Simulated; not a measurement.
Records of electronic-structure calculations.

```
Quasi-harmonic thermodynamics of GaSb (F-43m)
1.0
     0.00000    3.05577    3.05577
     3.05577    0.00000    3.05577
     3.05577    3.05577    0.00000
Ga Sb
1 1
Direct
  0.00000 0.00000 0.00000
  0.25000 0.25000 0.25000
# method: DFT PBEsol, scalar-relativistic, plane waves, PAW; PAW set soft_1
# program: unnamed code
# settings of one run: cutoff 487.2 eV, 12×12×12 k-mesh, Methfessel-Paxton occupations, smearing width 0.2 eV, search for lower states off, highest temperature 800 K, 4×4×4 q-mesh, PAW set soft 1
# cost: 4 runs, 30 min in all on 8 threads of Arm Neoverse V1, shared host (the runs of this entry)
# notes: The database entry behind the starting cell differs from later determinations by our own check (about 0.4 % long). The program’s warnings: phonon interpolation lacks quadrupole term and thermal expansion settings. This functional closes the gap of a crystal that is a semiconductor, so the runs use smearing; on a Γ-centred mesh partly filled states at the band edge can then soften the optical modes and make the results hang on the k-mesh, which was not tested here.
# settings of these figures: PBEsol, 487.2 eV, k 12×12×12, q 4×4×4
# volume expansion coefficient at 298 K: 20.86 1e-6/K
# C_P at 298 K: 23.92 J/mol-atom/K
# entropy at 298 K: 38.98 J/mol-atom/K
# isothermal bulk modulus at 298 K: 48.96 GPa
# Grüneisen parameter at 298 K: 0.7424
# volume at 298 K: 28.74 Å³/atom
# principal linear expansion coefficients at 298 K: 6.953, 6.953, 6.953 1e-6/K
```

[Logs are printed without paths, hosts, clocks, repeated set-up lines and the standing remarks that a program may print on its own settings, such as how far it seeks lower states.]

[Hosts, paths, dates, database ids (printed as entryN), source tags and the programs' standing remarks are cut or masked in the printed files.]

[A step with changed settings may run another functional than the one named; its input shows which.]
